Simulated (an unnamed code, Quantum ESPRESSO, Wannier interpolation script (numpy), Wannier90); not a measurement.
# TiCo: intrinsic Hall effects

Wanted: a Wannier model of TiCo with spin–orbit coupling, checked against the run, and its Hall response.

Calculated with the unnamed code; PBE, plane waves, spinors with spin–orbit coupling; Wannier interpolation.

### 1. Set-up

It takes space group Pm-3m (No. 221, cubic). The conventional cell has a = 2.986 Å, b = 2.986 Å, c = 2.986 Å, α = 90.00°, β = 90.00°, γ = 90.00°. Nearest to Ti lie 8 Co at 2.59 Å. Nearest to Co lie 8 Ti at 2.59 Å. Farther neighbours are not listed.

The cell is taken from the Materials Project. The cell comes from a database of computed structures and need not be a phase that has been made.

### 2. Self-consistent run

Without spin–orbit coupling the anomalous Hall conductivity of a collinear magnet vanishes, so the run uses two-component states. It also sets the energy scale for the windows of the Wannier step. With the coupling on, the direction of the moments lowers the symmetry and decides which components may be finite. A path through the zone is solved too, as a test for the model.

Starting order: parallel moments, majority spin along (0.00, 0.00, 1.00).

input.yaml reads:

```yaml
crystal:
  lattice:
    - [2.98611099, 0.0, 0.0]
    - [0.0, 2.98611099, 0.0]
    - [0.0, 0.0, 2.98611099]
  atoms:
    - { symbol: Ti, position: [0.0, 0.0, 0.0] }
    - { symbol: Co, position: [0.5, 0.5, 0.5], spin: 2.0, spin_axis: [0.0, 0.0, 1.0] }
kpoints:
  mp_grid: { grid: [10, 10, 10] }
  band_path:
    path:
      - [0.0, 0.0, 0.0]
      - [0.0, 0.5, 0.0]
      - [0.5, 0.5, 0.0]
      - [0.0, 0.0, 0.0]
      - [0.5, 0.5, 0.5]
      - [0.0, 0.5, 0.0]
    npoints: 15
scf:
  occupations: { method: fermi_dirac, width: 0.05 }
  n_extra_bands: 25
  max_iter: 120
hamiltonian:
  xc: pbe
  pseudopotentials: { kind: nc_fr }
magnetization:
  noncollinear: true
  spin_orbit: true
basis:
  ecutwfc: "700 eV"
output:
  write_bands: true
  eigenvalues: true
checkpoint:
  write: ck
```

Command:

```
$ dft run input.yaml --threads 2 --pin off --max-ram 6144MiB --backend cpu --events-out ev --progress --plain --runs-dir out
```

Numbers of over 12 decimals in the logs are rounded to 6 here.

The program printed:

```text
Warning: basis.ecutwfc = 700 eV is below the records' recommended 1306.14654 eV, and the density's cutoff is lower with it unless basis.ecutrho_ratio is high enough to keep the records' density cutoff: compare with a run at a higher cutoff
scf.n_extra_bands = 25 over 29 filled bands (N_el = 29.0): the run solves 54 bands
Engine: dft, aarch64-unknown-linux-gnu
Pseudopotentials: kind: nc_fr
Pseudopotential: Ti, nc_fr, valence charge 12, recommended cutoff 1142.878222 eV (normal), Ti.nc_fr.paw (PseudoDojo's, or run here from an input of PseudoDojo's: the run reads no file of this project's for it)
Pseudopotential: Co, nc_fr, valence charge 17, recommended cutoff 1306.14654 eV (normal), Co.nc_fr.paw (PseudoDojo's, or run here from an input of PseudoDojo's: the run reads no file of this project's for it)
Functional definition: PBE
  parameter kappa = 0.804
  parameter beta = 0.066725
  exchange = pbe_x(kappa = kappa, mu = beta*pi^2/3)
  correlation = pbe_c(beta = beta)
Crystal: 2 atoms, lattice volume = 26.627 Å³
Basis set: ecut = 700 eV, 1141 PW (Γ)
Bands: 54, of which v1, the nominal top of the filled ones, is band 29 counted from 1 (28 counted from 0)
Symmetry: 8 space group operations + 8 with time reversal
Magnetic group: BNS 123.345 (UNI 1005), of the structure as read, at distance tolerance 3.0e-5 Å
k-points: 126 of 1000 (time reversal used)
Projection manifold: j_resolved (fully-relativistic pseudo-atomic orbitals)
Non-local potential: Ti, projectors of the file, l = 0: 2, l = 1: 4, l = 2: 4
Non-local potential: Co, projectors of the file, l = 0: 2, l = 1: 4, l = 2: 4
Initial density: superposition of atomic densities (chi_scale 0.1, normalization cell)
Starting moments: Σ|m| = 2 μB on 1 of 2 sites
Initial wavefunctions: pseudopotential atomic-orbital guess
Functional: x = pbe(κ = 0.804, μ = 0.219515), c = pbe(β = 0.066725)
SCF iter   1: F=—  HF=-5768.867939 eV  |F-HF|=—  |Δ(HF+E_count)|=         —  Δρ=1.90e-1  dr2=3.94e0  dr2_m=1.94e0  ethr=3.10e-3  |M|=9.37e-1 ∫|m|=1.22e0 μB  |m|>n=0.0e0 m-floor=0.0e0 τ_xc=0.0e0 mc-row=0.0e0  β_m=0.30  ⟨swp⟩=7.6  Hψ=37832  notcnv=0  defer=1130
preconditioner: auto → none  [metal: Δε(μ)=0.003 eV  Ē_g=12.559 eV  σ=0.050 eV  W_gap=0.01  n_scr=6 (ndim 8)  ℏωp=25.9 eV  f_vac=0.000  D(μ)=1.03/eV (n_scr^D=6)  sad-step TF]
SCF iter   2: F=—  HF=-5768.096808 eV  |F-HF|=—  |Δ(HF+E_count)|=   7.71e-1  Δρ=1.32e-1  dr2=1.83e0  dr2_m=1.07e0  ethr=3.10e-3  |M|=8.67e-1 ∫|m|=1.13e0 μB  |m|>n=0.0e0 m-floor=0.0e0 τ_xc=4.8e-4 mc-row=0.0e0  β_m=0.30  ⟨swp⟩=2.8  Hψ=12716  notcnv=0  defer=1850
SCF iter   3: F=—  HF=-5768.437189 eV  |F-HF|=—  |Δ(HF+E_count)|=   3.40e-1  Δρ=2.09e-1  dr2=1.36e1  dr2_m=3.30e-1  ethr=3.10e-3  |M|=9.51e-1 ∫|m|=1.58e0 μB  |m|>n=0.0e0 m-floor=0.0e0 τ_xc=8.9e-4 mc-row=0.0e0  β_m=0.30  ⟨swp⟩=3.7  Hψ=12231  notcnv=0  defer=1850
SCF iter   4: F=—  HF=-5767.659951 eV  |F-HF|=—  |Δ(HF+E_count)|=   7.77e-1  Δρ=6.78e-2  dr2=4.18e-2  dr2_m=2.80e-1  ethr=3.10e-3  |M|=9.05e-1 ∫|m|=1.23e0 μB  |m|>n=0.0e0 m-floor=0.0e0 τ_xc=3.7e-4 mc-row=0.0e0  β_m=0.30  ⟨swp⟩=2.3  Hψ=9952  notcnv=0  defer=1826
SCF iter   5: F=—  HF=-5767.679895 eV  |F-HF|=—  |Δ(HF+E_count)|=   1.99e-2  Δρ=4.87e-2  dr2=3.44e-3  dr2_m=1.45e-1  ethr=1.44e-4  |M|=9.00e-1 ∫|m|=1.24e0 μB  |m|>n=0.0e0 m-floor=0.0e0 τ_xc=8.7e-4 mc-row=0.0e0  β_m=1.00  ⟨swp⟩=2.1  Hψ=10358  notcnv=0  defer=1838
SCF iter   6: F=—  HF=-5767.705507 eV  |F-HF|=—  |Δ(HF+E_count)|=   2.56e-2  Δρ=9.30e-3  dr2=6.55e-4  dr2_m=5.33e-3  ethr=1.19e-5  |M|=8.74e-1 ∫|m|=1.18e0 μB  |m|>n=0.0e0 m-floor=0.0e0 τ_xc=1.2e-3 mc-row=0.0e0  β_m=0.30  ⟨swp⟩=2.8  Hψ=9879  notcnv=0  defer=1838
SCF iter   7: F=—  HF=-5767.706113 eV  |F-HF|=—  |Δ(HF+E_count)|=   6.07e-4  Δρ=7.35e-3  dr2=2.84e-4  dr2_m=3.33e-3  ethr=2.26e-6  |M|=8.75e-1 ∫|m|=1.17e0 μB  |m|>n=0.0e0 m-floor=0.0e0 τ_xc=1.7e-3 mc-row=0.0e0  β_m=0.30  ⟨swp⟩=2.6  Hψ=11081  notcnv=0  defer=1834
Mixer restart at iter 7: flushing history
spin-set hold released at iteration 7 (site moments contracting): the magnetisation degrees of freedom join the quasi-Newton model from the next iteration; the mixer history was flushed
SCF iter   8: F=—  HF=-5767.706640 eV  |F-HF|=—  |Δ(HF+E_count)|=   5.27e-4  Δρ=6.39e-3  dr2=1.73e-3  dr2_m=2.52e-3  ethr=9.78e-7  |M|=8.73e-1 ∫|m|=1.16e0 μB  |m|>n=0.0e0 m-floor=0.0e0 τ_xc=2.1e-3 mc-row=0.0e0  β_m=0.57  ⟨swp⟩=2.1  Hψ=6758  notcnv=0  defer=1834
SCF iter   9: F=—  HF=-5767.710435 eV  |F-HF|=—  |Δ(HF+E_count)|=   3.79e-3  Δρ=1.24e-2  dr2=4.60e-2  dr2_m=4.93e-4  ethr=9.78e-7  |M|=8.77e-1 ∫|m|=1.18e0 μB  |m|>n=0.0e0 m-floor=0.0e0 τ_xc=2.6e-3 mc-row=0.0e0  β_m=0.12  ⟨swp⟩=3.2  Hψ=10227  notcnv=0  defer=1834  recentre
SCF iter  10: F=—  HF=-5767.706929 eV  |F-HF|=—  |Δ(HF+E_count)|=   3.51e-3  Δρ=4.36e-3  dr2=9.33e-6  dr2_m=1.18e-3  ethr=9.78e-7  |M|=8.74e-1 ∫|m|=1.15e0 μB  |m|>n=0.0e0 m-floor=0.0e0 τ_xc=2.5e-3 mc-row=0.0e0  β_m=0.27  ⟨swp⟩=2.9  Hψ=10627  notcnv=0  defer=1834
SCF iter  11: F=—  HF=-5767.707383 eV  |F-HF|=—  |Δ(HF+E_count)|=   4.54e-4  Δρ=9.64e-4  dr2=5.21e-6  dr2_m=5.69e-5  ethr=3.22e-8  |M|=8.75e-1 ∫|m|=1.13e0 μB  |m|>n=0.0e0 m-floor=0.0e0 τ_xc=3.5e-3 mc-row=0.0e0  β_m=0.65  ⟨swp⟩=3.4  Hψ=12288  notcnv=0  defer=1834
SCF iter  12: F=—  HF=-5767.707421 eV  |F-HF|=—  |Δ(HF+E_count)|=   3.78e-5  Δρ=5.63e-4  dr2=2.90e-5  dr2_m=1.94e-5  ethr=1.79e-8  |M|=8.76e-1 ∫|m|=1.12e0 μB  |m|>n=0.0e0 m-floor=0.0e0 τ_xc=3.6e-3 mc-row=0.0e0  β_m=0.76  ⟨swp⟩=2.6  Hψ=9213  notcnv=0  defer=1834
SCF iter  13: F=—  HF=-5767.707433 eV  |F-HF|=—  |Δ(HF+E_count)|=   1.18e-5  Δρ=1.58e-4  dr2=9.74e-7  dr2_m=1.57e-6  ethr=1.79e-8  |M|=8.77e-1 ∫|m|=1.12e0 μB  |m|>n=0.0e0 m-floor=0.0e0 τ_xc=3.6e-3 mc-row=0.0e0  β_m=0.88  ⟨swp⟩=2.6  Hψ=9433  notcnv=0  defer=1834
SCF iter  14: F=—  HF=-5767.707433 eV  |F-HF|=—  |Δ(HF+E_count)|=   8.76e-7  Δρ=3.69e-5  dr2=1.48e-7  dr2_m=9.13e-8  ethr=3.36e-9  |M|=8.77e-1 ∫|m|=1.11e0 μB  |m|>n=0.0e0 m-floor=0.0e0 τ_xc=3.6e-3 mc-row=0.0e0  β_m=0.94  ⟨swp⟩=2.0  Hψ=8566  notcnv=0  defer=1834
SCF iter  15: F=-5767.707434 eV  HF=-5767.707434 eV  |F-HF|=2.06e-9  |Δ(HF+E_count)|=   3.73e-8  Δρ=5.97e-6  dr2=3.39e-9  dr2_m=1.42e-9  ethr=3.45e-10  |M|=8.77e-1 ∫|m|=1.11e0 μB  |m|>n=0.0e0 m-floor=0.0e0 τ_xc=3.6e-3 mc-row=0.0e0  ⟨swp⟩=11.1  Hψ=33408  notcnv=0
SCF 1 converged in 15 iterations: F = -5767.707434 eV  dr2 = 3.39e-9
NSCF: frozen V_eff on 76 k-points
SCF converged after 15 iterations
Magnetization: |M| = 0.8768 μB,  M = (-0.0000, -0.0000, +0.8768) μB
Absolute magnetization: 1.1141 μB (∫|m|)
  site 0: m = (+0.0000, +0.0000, -0.0394) μB, |m| = 0.0394 μB  (R = 1.07 Å)
  site 1: m = (+0.0000, -0.0000, +0.9884) μB, |m| = 0.9884 μB  (R = 1.07 Å)
Free energy (F): -5767.707434 eV
Harris-Foulkes:  -5767.707434 eV  (|F-HF|=2.06e-9)
Internal energy: -5767.697374 eV  (E = F + TS)
E sigma→0 (E₀):  -5767.702404 eV
Entropy (-TS):   -0.010060 eV (-5.030 meV/atom)
Fermi energy:    16.937986 eV
--- Per-component energies (eV) ---
  E_band       = -415.584594
  E_kinetic    = 2430.537635
  E_local      = -4427.110053  (includes V_loc(G=0)·N_el)
  E_nonlocal   = -464.166644
  E_hartree    = 1438.181947
  E_xc         = -994.090820
  E_vxc        = -831.206704  (∫ρ·V_xc dr)
  E_ewald      = -3751.049440
  E_smearing   = -0.010060  (= −TS)
  E_closure    = 0.000000  (closes the sum)
  Σ components = -5767.707434   (vs F -5767.707434, Δ=0.00e0)
--- Band table (eV; the first three rows and the last of 126) ---
  k-point 0: bands = [... 25 lower, 15.5896, 15.6260, 15.6582, 17.4210, 17.4210, 17.9671, 17.9671, 19.6943, ... 21 higher]
  k-point 1: bands = [... 25 lower, 15.5171, 15.5857, 15.7009, 17.2674, 17.4354, 17.7772, 17.9965, 19.5495, ... 21 higher]
  k-point 2: bands = [... 25 lower, 15.4835, 15.5549, 15.8053, 17.0351, 17.4623, 17.5397, 18.1617, 18.9053, ... 21 higher]
  k-point 125: bands = [... 25 lower, 14.8463, 14.8519, 14.8566, 15.5631, 15.5635, 17.1925, 17.1927, 20.2469, ... 21 higher]
```

Wall time 66 s (2 threads of Arm Neoverse V2, shared host); peak memory 0.64 GiB; 2.2 min of CPU time.

Read from the output:

* Fermi energy: 16.94 eV
* magnetization: 0.8768 μB

Spin moment about the atom, smooth weight 0.5 Å wide by atom:

| atom | x (μB) | y (μB) | z (μB) | size |
| --- | --- | --- | --- | --- |
| Ti1 | 0.000 | 0.000 | -0.038 | 0.038 |
| Co2 | 0.000 | 0.000 | 0.926 | 0.926 |

The run ends ferromagnetic, in the typed pattern.

The cutoff lies under the one recommended for these potentials, to save time; total energies need not be converged at it.

### 3. Overlaps and projections

Hall sums need up to millions of k-points, far too many to solve directly. Wannier functions carry the Hamiltonian from a coarse mesh to any point. States in the frozen window are kept exactly on the mesh, and the wide outer window gives the s and p orbitals states to project on.

Trial orbitals: Ti 4s, Ti 4p, Ti 3d, Co 4s, Co 4p and Co 3d (36 spinor functions). The windows are counted from the Fermi energy of the run before: outer to 44.3 eV above it, frozen to 3.0 eV.

input.yaml, the sections that differ from step 2:

```yaml
kpoints:
  mp_grid: { grid: [10, 10, 10] }
checkpoint:
  read: ck
  post_process_only: true
output:
  wannier:
    kmesh: [5, 5, 5]
    projections:
      - { species: Ti, l: s, shell: 4 }
      - { species: Ti, l: p, shell: 4 }
      - { species: Ti, l: d, shell: 3 }
      - { species: Co, l: s, shell: 4 }
      - { species: Co, l: p, shell: 4 }
      - { species: Co, l: d, shell: 3 }
    seedname: w
    disentanglement:
      window: [9.0, 61.23]
      frozen_window: [9.0, 19.94]
      conv_tol: 1.0e-07
      mix: 1.0
    minimise: true
    conv_tol: 1.0e-05
    max_iter: 1500
    write_tb: true
    ahc: { kmesh: [15, 15, 15], sigma_tolerance_s_per_cm: 10.0 }
# crystal, scf, hamiltonian, magnetization, basis: as in step 2
```

The program printed:

```text
[...]
Ti: the file doesn't list 4p, so it is added from the neutral free atom
Co: the file doesn't list 4p, so it is added from the neutral free atom
[...]
Crystal: 2 atoms, lattice volume = 26.627 Å³
Basis set: ecut = 700 eV, 1141 PW (Γ)
Bands: 54, of which v1, the nominal top of the filled ones, is band 29 counted from 1 (28 counted from 0)
Symmetry: 8 space group operations + 8 with time reversal
[...]
k-points: 126 of 1000 (time reversal used)
Projection manifold: j_resolved (fully-relativistic pseudo-atomic orbitals)
[...]
Stability of the state it starts from, as read at its close in the noncollinear treatment: not read negative (Ritz values of 1 − χ₀K, real part plus size of imaginary part, from 0.19 to 0.47, by its mixing steps under the symmetry group of the SCF that read it)
Starting moments: Σ|m| = 2 μB on 1 of 2 sites; this step starts from the density that it was given
[...]
NSCF: frozen V_eff on 126 k-points
SCF 1: post-processed at a frozen density
[...]
WARN: eigensolver did not converge (k=0): 4 band(s) unlocked after 20 sweeps at ethr=2.02e-12 eV (storage-precision floor; scheduled 1.00e-12 eV) (lowest unlocked band 50, counted from 0; max residual 2.16e-3 eV among the unlocked bands, 2.16e-3 eV over every band; other slots of this pass that fall short are told together in one closing line; warning suppressed until the next SCF loop or pass starts)
WARN: eigensolver did not converge in 9 slots of this pass, the one above among them; of largest residual over every band (k=20): 2 band(s) unlocked (lowest unlocked band 52, counted from 0; max residual 2.13e-2 eV among the unlocked bands, 2.13e-2 eV over every band); of lowest unlocked band (k=0): band 50
the Wannier pass solved 21 of the 125 points of its mesh, and has the states at the others by symmetry: states obtained by the crystal's operations at points that were solved too leave a residual of 6.43e-13 eV (read by the count's bands and the next), within 8.33e-6 eV
[...]
post-processed at a frozen density (a non-self-consistent diagonalisation pass)
Frozen density: held to its close (this run's Kohn–Sham map moves it by 1.035 times the closing residual that it is held to, a close tighter than 2.5e-8 e/Å³ being held as that figure; up to 4 times is held)
Magnetization: |M| = 0.8768 μB,  M = (-0.0000, +0.0000, +0.8768) μB
Absolute magnetization: 1.1141 μB (∫|m|)
  site 0: m = (+0.0000, +0.0000, -0.0394) μB, |m| = 0.0394 μB  (R = 1.07 Å)
  site 1: m = (-0.0000, +0.0000, +0.9884) μB, |m| = 0.9884 μB  (R = 1.07 Å)
Free energy (F): -5767.707434 eV
[...]
Internal energy: -5767.697374 eV  (E = F + TS)
E sigma→0 (E₀):  -5767.702404 eV
Entropy (-TS):   -0.010060 eV (-5.030 meV/atom)
Fermi energy:    16.937986 eV
[...]
--- Band table (eV; the first three rows and the last of 126) ---
  k-point 0: bands = [... 25 lower, 15.5896, 15.6260, 15.6582, 17.4210, 17.4210, 17.9671, 17.9671, 19.6943, ... 21 higher]
  k-point 1: bands = [... 25 lower, 15.5171, 15.5857, 15.7009, 17.2674, 17.4354, 17.7772, 17.9965, 19.5495, ... 21 higher]
  k-point 2: bands = [... 25 lower, 15.4835, 15.5549, 15.8053, 17.0351, 17.4623, 17.5397, 18.1617, 18.9053, ... 21 higher]
  k-point 125: bands = [... 25 lower, 14.8463, 14.8519, 14.8566, 15.5631, 15.5635, 17.1925, 17.1927, 20.2469, ... 21 higher]
Wannier search: line search 1 of at most 1500: gauge-dependent spread (as the search counts it) 14.9852110 Å², largest recent change 6.6e0 Å² and fall left 4.1e-2 Å² against conv_tol 1.0e-5 Å², 0 stops escaped
```

Run time: 2.3 min. Hardware: 2 threads; peak memory 1.1 GiB.

Numbers from this step:

| Property | Result |
| --- | --- |
| gauge-invariant spread | 24.09 Å² |
| total spread | 29.55 Å² |
| line searches of the spread | 33 |
| subspace iterations | 53 |
| mean miss of frozen states between mesh points | 0.001613 eV |

w.ahc.toml

```text
mesh = [15, 15, 15]
sigma_tolerance_s_per_cm = 10.0
# the errors of sigma are of its sum over the zone: they say nothing of the Wannier model that is summed
dis_n_iter = 53
dis_converged = true
minimise_n_iter = 33
minimise_converged = true
minimise_end = "settled"
b_vectors_match_mmn = true
fermi_source = "scf-mesh"

[[fermi]]
fermi_ev = 16.9379
sigma_source = "wannier-interpolation"
sigma_s_per_cm = [-5.5718, 4.2337, 78.0712]

[fermi.scan]
fermi_ev = 16.9379
bz_sum = "stratified"
sigma_s_per_cm = [-5.5718, 4.2337, 78.0712]
sigma_error_s_per_cm = [4.6926, 4.6841, 4.6958]
stratified_sigma_s_per_cm = [-5.5718, 4.2337, 78.0712]
stratified_standard_error_s_per_cm = [4.6926, 4.6841, 4.6958]
near_crossing_error_s_per_cm = 9.9852
filled_states_min_max = [10, 15]
cells_refined = 287

[fermi.scan.terms_ang2]
omega_bar = [0.0000, 0.0000, 0.0000]
d_a = [-0.0009, -0.0006, 0.0029]
d_d = [0.0070, -0.0040, -0.0884]
```

The run warns that some states missed the solver's threshold; the test on the path below shows whether that reached the model.

[end of part 1 of 3]

[Logs and program files are shortened in this print: banners, set-up blocks, solver, clock and traceback lines can be left out without a mark of their own.]

[Logs are printed without paths, hosts, clocks, repeated set-up lines and the standing remarks that a program may print on its own settings, such as how far it seeks lower states.]

[Hosts, paths, dates, database ids (printed as entryN), source tags and the programs' standing remarks are cut or masked in the printed files.]

[Where a cell is said to come from a database of computed structures, the database is the Materials Project.]

[Lattice constants of own cells that a recipe calls measured were typed without a cited source.]

[This study's Quantum ESPRESSO runs used version 7.5.]
